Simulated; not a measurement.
# Charge state 0 of V_F in KPF6 (R-3)

How does the lattice of KPF6 (R-3) respond to V_F at charge 0, and which states lie at the filling edge? The model is a cell of 64 host atoms with 1 F taken out.

Main program and level: unnamed code; plane-wave PAW DFT, PBEsol; relaxation and single points of a defect supercell.

**1. The structure**

The cell holds 63 atoms: 8 K, 8 P and 47 F. Cell: a = 9.665 Å, b = 9.665 Å, c = 9.665 Å, α = 98.2°, β = 98.2°, γ = 98.2°. It derives from KPF6 (space group R-3). Nearest the centre at fractional (0.624, 0.463, 0.613): P57 at 1.63 Å, F32 at 2.29 Å, F51 at 2.29 Å, F14 at 2.31 Å, F37 at 2.31 Å, K41 at 2.91 Å, K56 at 2.91 Å, F44 at 2.94 Å.

As a file:

```xyz
63
Lattice="7.3059 4.2181 4.7174 -7.3059 4.2181 4.7174 0.0000 -8.4361 4.7174" Properties=species:S:1:pos:R:3 pbc="T T T"
K     0.0000    0.0000    3.5380
P     0.0000    0.0000    0.0000
F    -2.4695    1.5192    3.3042
F    -0.0809   -2.8983    3.3042
F    -2.5505   -1.3791    3.7719
F     0.0809    2.8983    3.7719
F     2.4695   -1.5192    3.7719
F     2.5505    1.3791    3.3042
K     0.0000   -4.2181    5.8967
P     0.0000   -4.2181    2.3587
F    -2.4695   -2.6988    5.6629
F    -0.0809   -7.1163    5.6629
F    -2.5505   -5.5971    6.1306
F     0.0809   -1.3198    6.1306
F     2.4695   -5.7373    6.1306
F     2.5505   -2.8390    5.6629
K    -3.6529    2.1090    5.8967
P    -3.6529    2.1090    2.3587
F    -6.1225    3.6283    5.6629
F    -3.7339   -0.7893    5.6629
F    -6.2034    0.7300    6.1306
F    -3.5720    5.0073    6.1306
F    -1.1834    0.5898    6.1306
F    -1.1025    3.4881    5.6629
K    -3.6529   -2.1090    8.2554
P    -3.6529   -2.1090    4.7174
F    -6.1225   -0.5898    8.0216
F    -3.7339   -5.0073    8.0216
F    -6.2034   -3.4881    8.4893
F    -3.5720    0.7893    8.4893
F    -1.1834   -3.6283    8.4893
F    -1.1025   -0.7300    8.0216
K     3.6529    2.1090    5.8967
P     3.6529    2.1090    2.3587
F     1.1834    3.6283    5.6629
F     3.5720   -0.7893    5.6629
F     1.1025    0.7300    6.1306
F     3.7339    5.0073    6.1306
F     6.1225    0.5898    6.1306
F     6.2034    3.4881    5.6629
K     3.6529   -2.1090    8.2554
P     3.6529   -2.1090    4.7174
F     3.5720   -5.0073    8.0216
F     1.1025   -3.4881    8.4893
F     3.7339    0.7893    8.4893
F     6.1225   -3.6283    8.4893
F     6.2034   -0.7300    8.0216
K     0.0000    4.2181    8.2554
P     0.0000    4.2181    4.7174
F    -2.4695    5.7373    8.0216
F    -0.0809    1.3198    8.0216
F    -2.5505    2.8390    8.4893
F     0.0809    7.1163    8.4893
F     2.4695    2.6988    8.4893
F     2.5505    5.5971    8.0216
K     0.0000    0.0000   10.6141
P     0.0000    0.0000    7.0761
F    -2.4695    1.5192   10.3803
F    -0.0809   -2.8983   10.3803
F    -2.5505   -1.3791   10.8480
F     0.0809    2.8983   10.8480
F     2.4695   -1.5192   10.8480
F     2.5505    1.3791   10.3803
```

The host's dielectric constants go in as inputs: (1.88, 1.88, 1.92) for the electrons alone, (7.64, 7.64, 5.17) with the ions, from a response run on this crystal (DFPT, PBEsol) at that run's own cell.

The cell's shortest repeat is 9.7 Å.

Spin is on, and the cell's moment is fixed at 1 μB.

**2. Relaxation, PBEsol**

Each atom starts 0.05 Å or so off its site in a random direction. Forces are taken at the zone centre alone. The electron count is odd, so at least one spin is unpaired; this run locks the moment at 1 μB.

q0_M1.relax_smeared/input.yaml reads:

```yaml
crystal:
  lattice:
    - [3.6529428, 2.10902751, 2.35869569]
    - [-3.6529428, 2.10902751, 2.35869569]
    - [0.0, -4.21805502, 2.35869569]
  atoms:
    - { symbol: K, position: [0.5, 0.5, 0.5] }
    - { symbol: P, position: [0.0, 0.0, 0.0] }
    - { symbol: F, position: [0.24899505, 0.92503078, 0.2268398] }
    - { symbol: F, position: [0.2268398, 0.24899505, 0.92503078] }
    - { symbol: F, position: [0.07496922, 0.7731602, 0.75100495] }
    - { symbol: F, position: [0.7731602, 0.75100495, 0.07496922] }
    - { symbol: F, position: [0.75100495, 0.07496922, 0.7731602] }
    - { symbol: F, position: [0.92503078, 0.2268398, 0.24899505] }
  supercell: [2, 2, 2]
  defects: [{ vacancy: 42 }]
basis:
  ecutwfc: 420
  xc_grid: 2
hamiltonian:
  xc: pbesol
kpoints:
  mp_grid: { grid: [1, 1, 1] }
magnetization:
  spin_polarized: true
  initial_magnetization: 1
  spin_locking: { lock_magnetization: hard }
scf:
  occupations: { method: fermi_dirac, width: 0.01 }
  max_iter: 80
output:
  forces: true
  charged_corrections: { epsilon: [1.88, 1.88, 1.92], static_epsilon: [7.64, 7.64, 5.17] }
relax:
  f_tol: 0.01
  max_steps: 80
  random_displacement: { amplitude: 0.05, seed: 7 }
checkpoint:
  write: "../q0_M1.relax_smeared.run"
  compress: false
  write_wavefunctions: true
  write_every: 100000
```

Launch:

```sh
$ dft run input.yaml --threads 4 --pin off --max-ram 7536MiB --backend cpu --events-out ev --progress --plain --runs-dir out
```

Numbers of over 12 decimals in the logs are rounded to 6 here.

The program printed:

```text
[... repeated set-up lines and file paths are left out, and long positions are rounded to six places ...]
Engine: dft, x86_64-unknown-linux-gnu
Pseudopotentials: kind: paw
Pseudopotential: K, paw, valence charge 9, recommended cutoff 420 eV (normal), K.paw
Pseudopotential: P, paw, valence charge 5, recommended cutoff 420 eV (normal), P.paw
Pseudopotential: F, paw, valence charge 7, recommended cutoff 420 eV (normal), F.paw
Functional definition: PBEsol
  exchange = pbesol_x
  correlation = pbesol_c
Crystal: 63 atoms, lattice volume = 872.245 Å³
Basis set: ecut = 420 eV, 17013 PW (Γ), exchange–correlation on 144×144×144 points (8 copies of the dense FFT grid, shifted against one another)
Bands: 284, of which v1, the nominal top of the filled ones, is band 221 counted from 1 (220 counted from 0)
Symmetry: 1 space group operations
k-points: 1
Non-local potential: K, projectors of the file, l = 0: 3, l = 1: 2, l = 2: 2
Non-local potential: P, projectors of the file, l = 0: 2, l = 1: 2, l = 2: 2
Non-local potential: F, projectors of the file, l = 0: 2, l = 1: 2, l = 2: 1
PAW form: soft (Blöchl's): semilocal exchange-correlation on the pseudo side does not see the compensation charge
PAW frozen core: K, regenerated for the run's functional, and the local potential with it (the file was generated under x = pbe(κ = 0.804, μ = 0.219515), c = pbe(β = 0.066725))
PAW frozen core: P, regenerated for the run's functional, and the local potential with it (the file was generated under x = pbe(κ = 0.804, μ = 0.219515), c = pbe(β = 0.066725))
PAW frozen core: F, regenerated for the run's functional, and the local potential with it (the file was generated under x = pbe(κ = 0.804, μ = 0.219515), c = pbe(β = 0.066725))
PAW one-centre angular grid: K, 110 points (default); XC on 64 Gauss nodes
PAW one-centre angular grid: P, 110 points (default); XC on 64 Gauss nodes
PAW one-centre angular grid: F, 110 points (default); XC on 64 Gauss nodes
Initial density: superposition of atomic densities (chi_scale 0.1, normalization cell, long waves kept (reshape's long-wave potential 0.17 eV rms))
Starting moments: Σ|m| = 1 μB on 63 of 63 sites
Initial wavefunctions: pseudopotential atomic-orbital guess
Functional: x = pbesol(κ = 0.804, μ = 0.123457), c = pbesol(β = 0.046)
SCF iter   1: F=—  HF=-55741.761471 eV  |F-HF|=—  |Δ(HF+E_count)|=         —  Δρ=3.59e-2 (↑3.54e-2 ↓3.59e-2)  dr2=6.11e1  dr2_m=2.23e-1  M=1.000 μB ∫|m|=1.042 μB  β_m=0.30  ethr=3.10e-3  ⟨swp⟩=9.0  Hψ=3202  notcnv=0  defer=27
preconditioner: auto → Resta (q_TF=auto, 2.435 Å⁻¹)  ε∞=3.6  [insulator: Δε(μ)=2.475 eV  Ē_g=15.866 eV  σ=0.010 eV  W_gap=1.00  n_scr=212 (ndim 8)  ℏωp=25.5 eV  f_vac=0.080  D(μ)=0.00/eV (n_scr^D=0)  ε∞_Penn≈3.6]
spin=Collinear: Resta preconditioning applied to the charge; magnetization (m = ρ↑ − ρ↓) channel mixes plain (no charge-response kernel on spin).
SCF iter   2: F=—  HF=-55728.176841 eV  |F-HF|=—  |Δ(HF+E_count)|=    1.36e1  Δρ=2.49e-2 (↑2.46e-2 ↓2.49e-2)  dr2=3.10e1  dr2_m=1.46e-1  M=1.000 μB ∫|m|=1.038 μB  β_m=0.64  ethr=3.10e-3  ⟨swp⟩=3.5  Hψ=1114  notcnv=0  defer=118
SCF iter   3: F=—  HF=-55713.941786 eV  |F-HF|=—  |Δ(HF+E_count)|=    1.42e1  Δρ=5.19e-3 (↑5.19e-3 ↓5.17e-3)  dr2=1.43e0  dr2_m=1.46e-3  M=1.000 μB ∫|m|=1.030 μB  β_m=0.82  ethr=3.10e-3  ⟨swp⟩=5.0  Hψ=1602  notcnv=0  defer=110
SCF iter   4: F=—  HF=-55713.478372 eV  |F-HF|=—  |Δ(HF+E_count)|=   4.63e-1  Δρ=3.96e-3 (↑3.96e-3 ↓3.95e-3)  dr2=3.16e-1  dr2_m=2.37e-4  M=1.000 μB ∫|m|=1.029 μB  β_m=0.73  ethr=3.23e-4  ⟨swp⟩=6.0  Hψ=924  notcnv=0  defer=110
SCF iter   5: F=—  HF=-55713.399926 eV  |F-HF|=—  |Δ(HF+E_count)|=   7.84e-2  Δρ=8.40e-4 (↑8.37e-4 ↓8.40e-4)  dr2=1.93e-2  dr2_m=2.08e-5  M=1.000 μB ∫|m|=1.030 μB  β_m=0.79  ethr=7.16e-5  ⟨swp⟩=3.0  Hψ=1003  notcnv=0  defer=110
SCF iter   6: F=—  HF=-55713.408921 eV  |F-HF|=—  |Δ(HF+E_count)|=   8.99e-3  Δρ=2.98e-4 (↑2.88e-4 ↓2.98e-4)  dr2=2.51e-3  dr2_m=4.42e-6  M=1.000 μB ∫|m|=1.029 μB  β_m=0.85  ethr=4.38e-6  ⟨swp⟩=3.5  Hψ=1057  notcnv=0  defer=110
SCF iter   7: F=—  HF=-55713.410995 eV  |F-HF|=—  |Δ(HF+E_count)|=   2.07e-3  Δρ=2.08e-4 (↑2.07e-4 ↓2.08e-4)  dr2=9.12e-4  dr2_m=1.65e-6  M=1.000 μB ∫|m|=1.029 μB  β_m=0.73  ethr=5.69e-7  ⟨swp⟩=3.0  Hψ=913  notcnv=0  defer=110
SCF iter   8: F=—  HF=-55713.412806 eV  |F-HF|=—  |Δ(HF+E_count)|=   1.81e-3  Δρ=4.40e-5 (↑4.40e-5 ↓4.18e-5)  dr2=5.34e-5  dr2_m=3.50e-7  M=1.000 μB ∫|m|=1.029 μB  β_m=0.86  ethr=2.07e-7  ⟨swp⟩=2.5  Hψ=884  notcnv=0  defer=110
SCF iter   9: F=—  HF=-55713.412864 eV  |F-HF|=—  |Δ(HF+E_count)|=   5.87e-5  Δρ=1.54e-5 (↑1.51e-5 ↓1.54e-5)  dr2=6.32e-6  dr2_m=8.55e-9  M=1.000 μB ∫|m|=1.029 μB  β_m=0.84  ethr=1.21e-8  ⟨swp⟩=2.5  Hψ=937  notcnv=0  defer=110
SCF iter  10: F=-55713.412864 eV  HF=-55713.412866 eV  |F-HF|=1.25e-6  |Δ(HF+E_count)|=   1.16e-6  Δρ=9.58e-6 (↑8.77e-6 ↓9.58e-6)  dr2=2.04e-6  dr2_m=5.24e-9  M=1.000 μB ∫|m|=1.029 μB  ethr=5.67e-10  ⟨swp⟩=5.0  Hψ=1675  notcnv=0
SCF 1 converged in 10 iterations: F = -55713.412864 eV  dr2 = 2.04e-6
  greatest PAW one-centre occupation: 0.986 electrons in one spin orbital (limit 2), on the K atom at site 55 (counted from 0), in its partial waves of l = 0
relax step   1: F+E_penalty+E_count = -55713.41286433 eV  Δ(F+E_penalty+E_count) = +0.000e0 eV  max|allowed force component| = 3.017e0 eV/Å  Δτ_max = 0.0000 Å  (10 SCF iters, dr2 threshold 2.50e-6 eV, accepted)
[... the SCF cycles and remarks between the steps are left out from here to the last step ...]
relax step   2: F+E_penalty+E_count = -55714.10113839 eV  Δ(F+E_penalty+E_count) = -6.883e-1 eV  max|allowed force component| = 2.052e0 eV/Å  Δτ_max = 0.1933 Å  (7 SCF iters, dr2 threshold 1.00e-4 eV, accepted)
relax step   3: F+E_penalty+E_count = -55714.59036808 eV  Δ(F+E_penalty+E_count) = -4.892e-1 eV  max|allowed force component| = 7.636e-1 eV/Å  Δτ_max = 0.1047 Å  (6 SCF iters, dr2 threshold 1.00e-4 eV, accepted)
relax step   4: F+E_penalty+E_count = -55714.65820449 eV  Δ(F+E_penalty+E_count) = -6.784e-2 eV  max|allowed force component| = 1.757e-1 eV/Å  Δτ_max = 0.2000 Å  (7 SCF iters, dr2 threshold 8.08e-5 eV, accepted)
relax step   5: F+E_penalty+E_count = -55714.69117211 eV  Δ(F+E_penalty+E_count) = -3.297e-2 eV  max|allowed force component| = 5.323e-2 eV/Å  Δτ_max = 0.1275 Å  (8 SCF iters, dr2 threshold 1.93e-6 eV, accepted)
relax step   6: F+E_penalty+E_count = -55714.69726645 eV  Δ(F+E_penalty+E_count) = -6.094e-3 eV  max|allowed force component| = 9.633e-3 eV/Å  Δτ_max = 0.0452 Å  (8 SCF iters, dr2 threshold 1.77e-7 eV, accepted)
relax step   7: F+E_penalty+E_count = -55714.69726646 eV  Δ(F+E_penalty+E_count) = -7.240e-9 eV  max|allowed force component| = 9.630e-3 eV/Å  Δτ_max = 0.0000 Å  (2 SCF iters, accepted)
relax step   8: F+E_penalty+E_count = -55714.69832672 eV  Δ(F+E_penalty+E_count) = -1.060e-3 eV  max|allowed force component| = 3.410e-2 eV/Å  Δτ_max = 0.0305 Å  (8 SCF iters, accepted)
relax step   9: F+E_penalty+E_count = -55714.69876838 eV  Δ(F+E_penalty+E_count) = -4.417e-4 eV  max|allowed force component| = 2.707e-2 eV/Å  Δτ_max = 0.0171 Å  (6 SCF iters, dr2 threshold 1.16e-6 eV, accepted)
relax step  10: F+E_penalty+E_count = -55714.69901100 eV  Δ(F+E_penalty+E_count) = -2.426e-4 eV  max|allowed force component| = 1.199e-2 eV/Å  Δτ_max = 0.0090 Å  (5 SCF iters, dr2 threshold 4.62e-7 eV, accepted)
relax step  11: F+E_penalty+E_count = -55714.69916739 eV  Δ(F+E_penalty+E_count) = -1.564e-4 eV  max|allowed force component| = 1.516e-2 eV/Å  Δτ_max = 0.0123 Å  (6 SCF iters, accepted)
relax step  12: F+E_penalty+E_count = -55714.69926350 eV  Δ(F+E_penalty+E_count) = -9.610e-5 eV  max|allowed force component| = 2.116e-2 eV/Å  Δτ_max = 0.0093 Å  (6 SCF iters, accepted)
relax step  13: F+E_penalty+E_count = -55714.69939185 eV  Δ(F+E_penalty+E_count) = -1.284e-4 eV  max|allowed force component| = 1.850e-2 eV/Å  Δτ_max = 0.0118 Å  (5 SCF iters, dr2 threshold 4.48e-7 eV, accepted)
relax step  14: F+E_penalty+E_count = -55714.69950521 eV  Δ(F+E_penalty+E_count) = -1.134e-4 eV  max|allowed force component| = 1.282e-2 eV/Å  Δτ_max = 0.0103 Å  (6 SCF iters, dr2 threshold 2.62e-7 eV, accepted)
relax step  15: F+E_penalty+E_count = -55714.69959080 eV  Δ(F+E_penalty+E_count) = -8.559e-5 eV  max|allowed force component| = 1.593e-2 eV/Å  Δτ_max = 0.0141 Å  (6 SCF iters, accepted)
relax step  16: F+E_penalty+E_count = -55714.69963238 eV  Δ(F+E_penalty+E_count) = -4.159e-5 eV  max|allowed force component| = 1.396e-2 eV/Å  Δτ_max = 0.0066 Å  (6 SCF iters, dr2 threshold 1.22e-7 eV, accepted)
relax step  17: F+E_penalty+E_count = -55714.69966036 eV  Δ(F+E_penalty+E_count) = -2.798e-5 eV  max|allowed force component| = 1.117e-2 eV/Å  Δτ_max = 0.0034 Å  (5 SCF iters, dr2 threshold 1.50e-7 eV, accepted)
SCF iter   1: F=—  HF=-55714.697802 eV  |F-HF|=—  |Δ(HF+E_count)|=         —  Δρ=9.37e-5 (↑8.95e-5 ↓9.37e-5)  dr2=8.68e-5  dr2_m=1.42e-6  M=1.000 μB ∫|m|=1.034 μB  β_m=0.30  ethr=1.25e-7  ⟨swp⟩=4.0  Hψ=1368  notcnv=0  defer=110
SCF iter   2: F=—  HF=-55714.699676 eV  |F-HF|=—  |Δ(HF+E_count)|=   1.87e-3  Δρ=6.39e-5 (↑6.10e-5 ↓6.39e-5)  dr2=3.56e-5  dr2_m=7.68e-7  M=1.000 μB ∫|m|=1.034 μB  β_m=0.56  ethr=1.97e-8  ⟨swp⟩=2.0  Hψ=958  notcnv=0  defer=110
SCF iter   3: F=—  HF=-55714.699671 eV  |F-HF|=—  |Δ(HF+E_count)|=   4.79e-6  Δρ=1.08e-5 (↑1.04e-5 ↓1.08e-5)  dr2=1.40e-6  dr2_m=2.90e-8  M=1.000 μB ∫|m|=1.034 μB  β_m=0.60  ethr=8.06e-9  ⟨swp⟩=2.0  Hψ=688  notcnv=0  defer=110
SCF iter   4: F=—  HF=-55714.699671 eV  |F-HF|=—  |Δ(HF+E_count)|=   9.23e-9  Δρ=3.01e-6 (↑2.90e-6 ↓3.01e-6)  dr2=1.83e-7  dr2_m=2.86e-9  M=1.000 μB ∫|m|=1.034 μB  β_m=0.64  ethr=3.18e-10  ⟨swp⟩=3.0  Hψ=880  notcnv=0  defer=110
SCF iter   5: F=-55714.699671 eV  HF=-55714.699671 eV  |F-HF|=5.17e-9  |Δ(HF+E_count)|=   4.31e-9  Δρ=9.73e-7 (↑9.68e-7 ↓9.73e-7)  dr2=1.60e-8  dr2_m=1.72e-10  M=1.000 μB ∫|m|=1.034 μB  ethr=2.27e-11  ⟨swp⟩=4.0  Hψ=1575  notcnv=0
SCF 18 converged in 5 iterations: F = -55714.699671 eV  dr2 = 1.60e-8
relax step  18: F+E_penalty+E_count = -55714.69967125 eV  Δ(F+E_penalty+E_count) = -1.089e-5 eV  max|allowed force component| = 4.879e-3 eV/Å  Δτ_max = 0.0013 Å  (5 SCF iters, accepted)
NSCF: frozen V_eff on 1 k-points
the band table was solved once a step of the walk had ended and its energy, with any forces and stress, was formed, with the checks that follow a solve (2451 applications of the Hamiltonian). They found nothing against the state; [...]
SCF converged after 5 iterations
Magnetization: 1.0000 μB (221.0000 up, 220.0000 down)
Absolute magnetization: 1.0410 μB (∫|ρ↑−ρ↓|, with the PAW one-centre terms)
Spin contamination: 0.0014 ħ² per cell (⟨S²⟩ above its minimum at these occupations)
Per-site moments (μB) at R_I (Å): [(0.000557275, 1.164680), (1.9964933399393476e-5, 0.669544), (1.0016794751570968e-5, 0.672054), [... 60 left out ...]
Free energy (F): -55714.699671 eV
Harris-Foulkes:  -55714.699671 eV  (|F-HF|=5.17e-9)
Internal energy: -55714.699671 eV  (E = F + TS)
E sigma→0 (E₀):  -55714.699671 eV
Fermi energy:    5.030874 (↑ 5.984057, ↓ 3.138495) eV
--- Per-component energies (eV) ---
  E_band       = -3458.437743
  E_kinetic    = 12402.980903
  E_local      = -37777.478256  (includes V_loc(G=0)·N_el)
  E_nonlocal   = 3798.292054
  E_hartree    = 14049.211548
  E_xc         = -5269.988463
  E_vxc        = -6585.862256  (∫ρ·V_xc dr)
  E_paw        = -19631.316345  (= ΣΔE_a)
  E_vpaw       = -3394.891037  (= ΣTr[D̂ρ^β])
  E_aug_tail   = 0.097127  (compensation charges beyond the density's cutoff)
  E_ewald      = -23289.724893
  E_core_change = 3.226654  (= ΣΔE_core)
  E_smearing   = -0.000000  (= −TS)
  E_closure    = -0.000000  (closes the sum)
  Σ components = -55714.699671   (vs F -55714.699671, Δ=0.00e0)
--- Forces (eV/Å), atoms counted from 1 ---
  atom   1  K      0.00003789    -0.00040090    -0.00085242
  atom   2  P      0.00072866    -0.00209727     0.00177892
  [... 11 atoms left out ...]
  atom  14  F     -0.00007150     0.00030758     0.00052864
  [... 17 atoms left out ...]
  atom  32  F      0.00019403     0.00113103    -0.00044842
  [... 4 atoms left out ...]
  atom  37  F     -0.00024654     0.00021723    -0.00004812
  [... 3 atoms left out ...]
  atom  41  K      0.00035688    -0.00008076     0.00022742
  [... 2 atoms left out ...]
  atom  44  F     -0.00073987    -0.00121881     0.00119032
  atom  45  F     -0.00025122     0.00144814     0.00036307
  [... 5 atoms left out ...]
  atom  51  F     -0.00064981    -0.00046768    -0.00004662
  [... 4 atoms left out ...]
  atom  56  K      0.00001033    -0.00003581    -0.00056612
  atom  57  P      0.00138855    -0.00112029     0.00022568
  [... 4 atoms left out ...]
  atom  62  F     -0.00048662     0.00000243    -0.00088324
  [... 1 atom left out ...]
  max |Σ_I F_I| component: 4.99e-5 eV/Å
--- Band table (eV) ---
  k-point 0 ↑: bands = ["-25.2253", "-25.1695", "-25.1189", "-25.1093", [... 276 left out ...] "13.1924", "13.2098", "13.2115", "13.2455"]
  k-point 0 ↓: bands = ["-25.2247", "-25.1695", "-25.1181", "-25.1086", [... 276 left out ...] "13.1953", "13.2142", "13.2143", "13.2490"]
--- Relaxed structure (18 steps of the walk, 18 accepted, 0 SCFs on fresh bases) ---
  F+E_penalty+E_count = -55714.69967125 eV   max|allowed force component| = 4.879e-3 eV/Å
  atoms:
    - { symbol: K, position: [0.248623, 0.249066, 0.249159] }
    - { symbol: P, position: [0.000641, -0.002960, 0.001297] }
    [... 11 atoms left out ...]
    - { symbol: F, position: [0.367452, 0.379238, 0.529524] }
    [... 17 atoms left out ...]
    - { symbol: F, position: [0.469021, 0.617498, 0.630673] }
    [... 4 atoms left out ...]
    - { symbol: F, position: [0.528943, 0.379543, 0.367811] }
    [... 3 atoms left out ...]
    - { symbol: K, position: [0.757661, 0.239713, 0.758293] }
    [... 2 atoms left out ...]
    - { symbol: F, position: [0.541946, 0.388606, 0.867695] }
    - { symbol: F, position: [0.867354, 0.388336, 0.542542] }
    [... 5 atoms left out ...]
    - { symbol: F, position: [0.629805, 0.617800, 0.469640] }
    [... 4 atoms left out ...]
    - { symbol: K, position: [0.748528, 0.754120, 0.749152] }
    - { symbol: P, position: [0.497504, 0.499082, 0.498119] }
    [... 4 atoms left out ...]
    - { symbol: F, position: [0.881508, 0.530769, 0.882351] }
    [... 1 atom left out ...]
```

It took 3 min on 4 threads of Intel Xeon Platinum 8259CL at 2.50GHz (Skylake/Cascade Lake), shared host; peak memory 1.8 GiB.

Step by step:

| step | energy less that of the first step (eV) | largest force component (eV/Å) |
| --- | --- | --- |
| 1 | 0.0000 | 3.0169 |
| 2 | -0.6883 | 2.0516 |
| 3 | -1.1775 | 0.7636 |
| 4 | -1.2453 | 0.1757 |
| 5 | -1.2783 | 0.0532 |
| 6 | -1.2844 | 0.0096 |
| 7 | -1.2844 | 0.0096 |
| 8 | -1.2855 | 0.0341 |
| 9 | -1.2859 | 0.0271 |
| 10 | -1.2861 | 0.0120 |
| 11 | -1.2863 | 0.0152 |
| 12 | -1.2864 | 0.0212 |
| 13 | -1.2865 | 0.0185 |
| 14 | -1.2866 | 0.0128 |
| 15 | -1.2867 | 0.0159 |
| 16 | -1.2868 | 0.0140 |
| 17 | -1.2868 | 0.0112 |
| 18 | -1.2868 | 0.0049 |

The atoms that moved most (Å, from the sites as typed, ahead of the random displacement, the mean shift of all atoms taken out):

| atom | dx | dy | dz | length |
| --- | --- | --- | --- | --- |
| F45 | -0.238 | -0.063 | -0.005 | 0.247 |
| F11 | -0.109 | -0.183 | -0.038 | 0.217 |
| F14 | -0.171 | 0.008 | -0.109 | 0.203 |
| F5 | 0.004 | -0.196 | -0.044 | 0.201 |
| F51 | 0.164 | -0.013 | 0.081 | 0.184 |
| F23 | -0.041 | 0.113 | 0.122 | 0.171 |
| K41 | 0.127 | -0.075 | 0.028 | 0.150 |
| F13 | 0.094 | -0.100 | 0.027 | 0.140 |

The largest force component ends at 0.0049 eV/Å, within the tolerance of 0.01 eV/Å. The energy fell by 1.29 eV, counted from the randomly displaced start.

The atoms nearest to the centre after the run:

| atom | distance (Å) |
| --- | --- |
| P57 | 1.649 |
| F51 | 2.186 |
| F32 | 2.274 |
| F37 | 2.398 |
| F14 | 2.479 |
| F45 | 2.700 |
| F44 | 2.843 |
| K56 | 2.938 |

(Continued in part 2 of 2.)

[Logs are printed without paths, hosts, clocks, repeated set-up lines and the standing remarks that a program may print on its own settings, such as how far it seeks lower states.]

[Hosts, paths, dates, database ids (printed as entryN), source tags and the programs' standing remarks are cut or masked in the printed files.]

[A defect's name tells the site on which it was built; relaxed atoms can leave that site.]

[For some hosts the program warned that the k-mesh of the response run may be too coarse for force constants and the static dielectric constant; such warnings are not shown here.]
